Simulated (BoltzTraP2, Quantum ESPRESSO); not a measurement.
# Band extrema and thermoelectric coefficients of ZrSe2, part 5 of 5

Aim: where do the bands of ZrSe2 have their extrema, how heavy are electrons and holes, and what Seebeck coefficient follows?

Quantum ESPRESSO 7.5; DFT PBE, scalar-relativistic, plane waves, PseudoDojo norm-conserving pseudopotentials.

So far. Step 7 (Curvature at the band edges): The refined gap is 0.366 eV, 4 meV under the value on the ground-state mesh, which misses an extremum. Step 8 (Transport from the interpolated bands): The thermal density-of-states mass of electrons, 1.7 mₑ, agrees with 1.5 mₑ from the curvature and the valley count.

The database entry behind the starting cell differs from later determinations by our own check (c about 0.8 % long), so it need not match the best structure at ambient conditions.

## 9. BoltzTraP2

A public code on the same bands checks the own sums.

This step: DFT PBE, scalar-relativistic, plane waves, PseudoDojo norm-conserving pseudopotentials; rigid bands, constant relaxation time (BoltzTraP2 26.3.1).

The run is started by

```console
$ btp2 -vv -n 8 interpolate -m 5 -e -0.2 -E 0.2 x.save
$ btp2 -vv -n 8 integrate interpolation.bt2 200:900:200
```

Numbers of over 12 decimals in the logs are rounded to 6 here.

What it wrote:

```text
[... loader messages cut ...]
INFO    │ successfully loaded a Quantum ESPRESSO calculation
INFO    │ Fermi energy: 0.334396
INFO    │ Number of independent second-order linear response tensors: 2
INFO    │ Nvalence (before BANDANA) = 44
INFO    │ BANDANA output
INFO    │ 16 0.161750 0.208928 True
INFO    │ 17 0.192236 0.235418 True
INFO    │ 18 0.201200 0.243905 True
INFO    │ 19 0.237620 0.332006 True
INFO    │ 20 0.246705 0.332006 True
INFO    │ 21 0.256926 0.334396 True
INFO    │ 22 0.347844 0.398785 True
INFO    │ 23 0.371715 0.429677 True
INFO    │ 24 0.392371 0.441394 True
INFO    │ 25 0.462238 0.515048 True
INFO    │ 26 0.480182 0.536251 True
INFO    │ 27 0.508325 0.613623 True
INFO    │ 28 0.520230 0.663112 True
INFO    │ Nvalence (after BANDANA chops off low and high lying bands) = 12.0
INFO    │ there are 330 irreducible k points in the input
INFO    │ 1650 irreducible k points have been requested
INFO    │ 12 unique rotations
INFO    │ 19800 total k points in the sphere
INFO    │ 1764 irreducible k points have been generated
INFO    │ the interpolation took 0.39 s
INFO    │ about to save the results to <dir>
INFO    │ saving the results took 0.16 s
INFO    │ successfully loaded a BT2 calculation
INFO    │ Fermi energy: 0.334396
INFO    │ sucessfully loaded interpolation.bt2
INFO    │ rebuilding the bands took 0.512 s
INFO    │ computing the DOS took 0.284 s
INFO    │ smoothing the DOS took 0.00157 s
INFO    │ Temperatures: [200. 400. 600. 800.]
INFO    │ Fermi level from DFT: 0.334396
INFO    │ Refined Fermi level: 0.341158
INFO    │ Intrinsic chemical potential for each T: [0.34115762 0.34115762 0.34097952 0.34074228]
INFO    │ Chemical potentials: [0.18512389 0.18544039 0.18575688 ... 0.63771666 0.63803316 0.63834966]
INFO    │ computing the FD moments took 1.09 s
INFO    │ trace output file: interpolation.trace
INFO    │ conductivity/seebeck output file: interpolation.condtens
INFO    │ Hall coefficient output file: interpolation.halltens
INFO    │ JSON output file: interpolation.btj
```

Wall time 8.7 s (8 threads of AMD EPYC 7R43, shared host); peak memory 0.34 GiB.

Resolved: 1.6 or more steps of the interpolation mesh to the thermal or Fermi wavevector, and some 400 points in the thermal shell; interpolated between the rows of .condtens and .halltens to the stated doping; y agrees with x. Transport, by row, the first 40 of 48 rows:

| T (K) | doping (cm^-3, + holes) | mu - E_VBM (eV) | S x (uV/K) | S z (uV/K) | sigma/tau x (1/(Ω m s)) | sigma/tau z (1/(Ω m s)) | kappa_e/tau x (W/(m K s)) | kappa_e/tau z (W/(m K s)) | R_H xyz, B along z (cm³/C) | resolved by the mesh |
| --- | --- | --- | --- | --- | --- | --- | --- | --- | --- | --- |
| 200 | -1.00e21 | 0.5443 | -60.5 | -17.2 | 5.83e19 | 1.01e19 | 2.89e14 | 4.71e13 | -0.00273 | no |
| 200 | -3.00e20 | 0.4556 | -87.7 | -62.7 | 1.96e19 | 5.22e18 | 8.12e13 | 2.16e13 | -0.00969 | no |
| 200 | -1.00e20 | 0.406 | -129.1 | -122.2 | 6.42e18 | 2.06e18 | 3.12e13 | 7.90e12 | -0.0333 | no |
| 200 | -3.00e19 | 0.3725 | -212.5 | -211.2 | 2.14e18 | 6.68e17 | 7.97e12 | 2.29e12 | -0.101 | no |
| 200 | -1.00e19 | 0.3497 | -308.7 | -302.6 | 7.09e17 | 2.25e17 | 2.39e12 | 7.47e11 | -0.31 | no |
| 200 | -1.00e18 | 0.308 | -509.5 | -499.8 | 6.95e16 | 2.24e16 | 2.25e11 | 7.36e10 | -3.21 | no |
| 200 | 1.00e18 | 0.0661 | 558.4 | 568.8 | 1.12e16 | 1.02e17 | 5.08e10 | 1.09e11 | 9.04 | no |
| 200 | 1.00e19 | 0.0244 | 359.2 | 361.2 | 1.17e17 | 1.11e18 | 5.34e11 | 1.19e12 | 0.895 | no |
| 200 | 3.00e19 | 8.00e-4 | 262.9 | 246.4 | 3.87e17 | 3.93e18 | 1.77e12 | 4.40e12 | 0.294 | no |
| 200 | 1.00e20 | -0.0356 | 162.5 | 84.7 | 1.62e18 | 1.60e19 | 7.85e12 | 2.78e13 | 0.0937 | no |
| 200 | 3.00e20 | -0.1027 | 96.1 | 84.4 | 8.21e18 | 2.56e19 | 3.95e13 | 1.36e14 | 0.0434 | no |
| 200 | 1.00e21 | -0.2348 | 40.6 | 40.6 | 4.67e19 | 5.92e19 | 2.05e14 | 2.44e14 | 0.0107 | no |
| 400 | -1.00e21 | 0.5345 | -96.8 | -42.4 | 5.86e19 | 9.34e18 | 5.26e14 | 7.12e13 | -0.00264 | no |
| 400 | -3.00e20 | 0.4404 | -153.8 | -111.9 | 1.85e19 | 4.43e18 | 1.66e14 | 2.87e13 | -0.00974 | no |
| 400 | -1.00e20 | 0.3817 | -226.4 | -192.1 | 6.33e18 | 1.72e18 | 5.60e13 | 1.05e13 | -0.0306 | yes |
| 400 | -3.00e19 | 0.332 | -320 | -288.5 | 1.94e18 | 5.46e17 | 1.68e13 | 3.68e12 | -0.103 | yes |
| 400 | -1.00e19 | 0.2918 | -411.1 | -366.4 | 6.51e17 | 1.88e17 | 5.83e12 | 2.64e12 | -0.308 | yes |
| 400 | -1.00e18 | 0.217 | -536.6 | 56.2 | 8.02e16 | 4.31e16 | 3.14e12 | 7.17e12 | -2.27 | no |
| 400 | 1.00e18 | 0.1514 | 155 | 515.8 | 3.39e16 | 1.43e17 | 6.13e12 | 2.72e12 | 2.72 | no |
| 400 | 1.00e19 | 0.0761 | 437.1 | 359.2 | 1.93e17 | 1.19e18 | 2.88e12 | 5.51e12 | 1.3 | no |
| 400 | 3.00e19 | 0.0348 | 351.1 | 261.3 | 5.98e17 | 3.59e18 | 6.07e12 | 1.69e13 | 0.441 | no |
| 400 | 1.00e20 | -0.0192 | 248.8 | 151.3 | 2.26e18 | 1.14e19 | 2.16e13 | 6.79e13 | 0.132 | no |
| 400 | 3.00e20 | -0.0925 | 158.3 | 84.2 | 9.11e18 | 2.67e19 | 8.38e13 | 2.07e14 | 0.0433 | no |
| 400 | 1.00e21 | -0.2295 | 78 | 40.4 | 4.48e19 | 5.57e19 | 3.83e14 | 5.07e14 | 0.011 | no |
| 600 | -1.00e21 | 0.5206 | -129.7 | -67.5 | 5.76e19 | 8.31e18 | 7.05e14 | 8.20e13 | -0.00261 | yes |
| 600 | -3.00e20 | 0.4155 | -206.2 | -147.8 | 1.80e19 | 3.65e18 | 2.27e14 | 3.31e13 | -0.00938 | yes |
| 600 | -1.00e20 | 0.3436 | -287.7 | -221.4 | 6.13e18 | 1.40e18 | 8.11e13 | 2.24e13 | -0.0289 | yes |
| 600 | -3.00e19 | 0.2768 | -374.4 | -194.4 | 1.92e18 | 5.21e17 | 3.79e13 | 3.94e13 | -0.0917 | yes |
| 600 | -1.00e19 | 0.2263 | -395.3 | 92.8 | 7.90e17 | 3.77e17 | 4.41e13 | 5.35e13 | -0.187 | yes |
| 600 | -1.00e18 | 0.1848 | -257.6 | 321.9 | 4.47e17 | 5.26e17 | 6.65e13 | 4.04e13 | -0.107 | no |
| 600 | 1.00e18 | 0.1727 | -171.3 | 349.3 | 4.08e17 | 6.25e17 | 7.19e13 | 3.54e13 | 0.00857 | no |
| 600 | 1.00e19 | 0.1313 | 172.2 | 356.7 | 4.30e17 | 1.25e18 | 6.85e13 | 2.47e13 | 0.474 | yes |
| 600 | 3.00e19 | 0.0797 | 341.2 | 293.5 | 8.58e17 | 3.12e18 | 4.22e13 | 3.03e13 | 0.386 | yes |
| 600 | 1.00e20 | 0.0083 | 291.5 | 195.8 | 2.87e18 | 9.61e18 | 4.62e13 | 8.53e13 | 0.131 | yes |
| 600 | 3.00e20 | -0.0768 | 201.3 | 114.7 | 1.02e19 | 2.43e19 | 1.32e14 | 2.50e14 | 0.0419 | no |
| 600 | 1.00e21 | -0.2216 | 106.4 | 54.5 | 4.43e19 | 5.40e19 | 5.41e14 | 6.86e14 | 0.0109 | yes |
| 800 | -1.00e21 | 0.5024 | -156.1 | -89 | 5.62e19 | 7.36e18 | 8.46e14 | 9.49e13 | -0.00259 | yes |
| 800 | -3.00e20 | 0.3832 | -241.8 | -158.1 | 1.76e19 | 3.10e18 | 2.89e14 | 7.10e13 | -0.00901 | yes |
| 800 | -1.00e20 | 0.2975 | -314.1 | -114.5 | 6.18e18 | 1.42e18 | 1.63e14 | 1.23e14 | -0.0252 | yes |
| 800 | -3.00e19 | 0.2257 | -311.8 | 146.4 | 2.56e18 | 1.20e18 | 2.12e14 | 1.51e14 | -0.0419 | yes |

Where its mesh resolves the carriers it lies within 1 µV/K of the own sums, in the mean over directions.

## 10. Summary of results

| Item | Value |
| --- | --- |
| gap | 0.366 eV, indirect |
| valence-band maximum | k = (0, 0.06, 0) |
| conduction-band minimum | L |
| electron masses (mₑ) | 0.236, 0.676, 2.56 |
| electron valleys | 3 |
| hole masses (mₑ) | 0.192, 2.39, 36.1 |
| hole valleys | 6 |
| Seebeck coefficient at 300 K, n-type 1e19 cm⁻³ (x, y, z) | -368, -368, -347 µV/K |
| Seebeck coefficient at 300 K, p-type 1e19 cm⁻³ (x, y, z) | 410, 410, 325 µV/K |

ZrSe2 has an indirect gap of 0.37 eV at this level, from k = (0, 0.06, 0) to L, with conductivity masses of 0.49 mₑ (from the curvature) for electrons and 0.53 mₑ for holes. The conduction valley is strongly anisotropic: its heaviest mass is 11 times its lightest. At 1e20 cm⁻³ and 300 K the power factor over τ is larger for electrons, by a factor of 1.3; equal relaxation times are assumed, which favours heavy bands. At low doping and high temperature, carriers excited across this gap cut the Seebeck coefficient and raise the Lorenz number. BoltzTraP2 and the finer own interpolation differ by 0 µV/K in the median over 9 shared points, 1 at most. Semilocal functionals usually give gaps that are too small, and light masses that are too light along with them. Spin–orbit coupling is left out, which can shift and split bands of the heavier elements. A valley off the symmetry points is so flat that its masses mean little at room temperature.

Comparison with the measured values:

| quantity | measured | PBE PseudoDojo norm-conserving, Quantum ESPRESSO |
| --- | --- | --- |
| band gap (least gap) (eV) | 1.2 | 0.37 (-0.83 eV) |

Measured values from arxiv:2210.12074 (2022).

Verdict: The band gap is off by -0.83 eV: a clear miss. Local and semilocal functionals usually give gaps below the measured ones. Zero-point and thermal motion shift the measured gap.

[Launcher and loader lines and one remark on files are left out of these logs.]

[Logs are printed without paths, hosts, clocks, repeated set-up lines and the standing remarks that a program may print on its own settings, such as how far it seeks lower states.]

[Hosts, paths, dates, database ids (printed as entryN), source tags and the programs' standing remarks are cut or masked in the printed files.]
